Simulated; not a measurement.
Consider GdPd, space group Cmcm.

It takes space group Cmcm (No. 63, orthorhombic). The conventional cell has a = 3.736 Å, b = 10.550 Å, c = 4.548 Å, α = 90.00°, β = 90.00°, γ = 90.00°. Gd has 7 Pd at 2.90 to 3.02 Å nearest. Nearest to Pd lie 2 Pd at 2.90 Å and 7 Gd at 2.90 to 3.02 Å. Farther neighbours are not listed.

```cif
data_structure
_symmetry_space_group_name_H-M 'P 1'
_symmetry_Int_Tables_number 1
_cell_length_a 5.5960
_cell_length_b 5.5960
_cell_length_c 4.5480
_cell_angle_alpha 90.000
_cell_angle_beta 90.000
_cell_angle_gamma 141.000
_cell_volume 89.63
loop_
_atom_site_label
_atom_site_type_symbol
_atom_site_fract_x
_atom_site_fract_y
_atom_site_fract_z
_atom_site_occupancy
Gd1 Gd 0.86000 0.14000 0.25000 1
Gd2 Gd 0.14000 0.86000 0.75000 1
Pd3 Pd 0.58500 0.41500 0.25000 1
Pd4 Pd 0.41500 0.58500 0.75000 1
```

Computed with an electronic-structure code: PBE with U = 6 eV on Gd f; plane-wave spin-polarised DFT, collinear, PAW, self-consistent single point; PAW set soft_1. Run with cutoff 420 eV, 10×10×10 k-mesh, Fermi-Dirac occupations, smearing width 0.05 eV, search for lower states off, initial order ferro ++, supercell matrix ([1, 0, 0], [0, 1, 0], [0, 0, 1]), start orbitals atoms, PAW set soft 1, starting moments 7 7 0 0 μB. The run is spin-polarised. Functional: PBE with U = 6 eV on Gd f. The cell is a database entry; whether it is the phase that this substance takes at low temperature was not checked, so the results belong to this structure alone. The program's own search for lower states was off in the run that this rests on. The 4f shell is half filled, so it carries no orbital moment to first order.

Question: Predict the site moment.

By Hund's rule a half-filled 4f shell holds seven parallel spins, so Gd carries about 7 μB. The site moments add up to 14.12 μB, near the cell's 14.65 μB; the rest lies between the atoms. Symmetry leaves 2 kinds of site among the 4 atoms, and equivalent atoms carry values of equal size. Of the site moment by atom, the largest in size is 7.10 μB, on Gd1.

Site moment by atom:

```tsv
atom	site moment (μB)
Gd1	7.10
Gd2	7.10
Pd3	-0.04
Pd4	-0.04
```

The run (SCF, PBE+U, spin-polarised, GdPd, 4 atoms, k-mesh 10×10×10, cutoff 420 eV) took 43 s on 4 threads of Arm Neoverse V2, shared host.

[Logs and program files are shortened in this print: banners, set-up blocks, solver, clock and traceback lines can be left out without a mark of their own.]

[Logs are printed without paths, hosts, clocks, repeated set-up lines and the standing remarks that a program may print on its own settings, such as how far it seeks lower states.]

[Hosts, paths, dates, database ids (printed as entryN), source tags and the programs' standing remarks are cut or masked in the printed files.]

[Where a cell is said to come from a database of computed structures, the database is the Materials Project.]
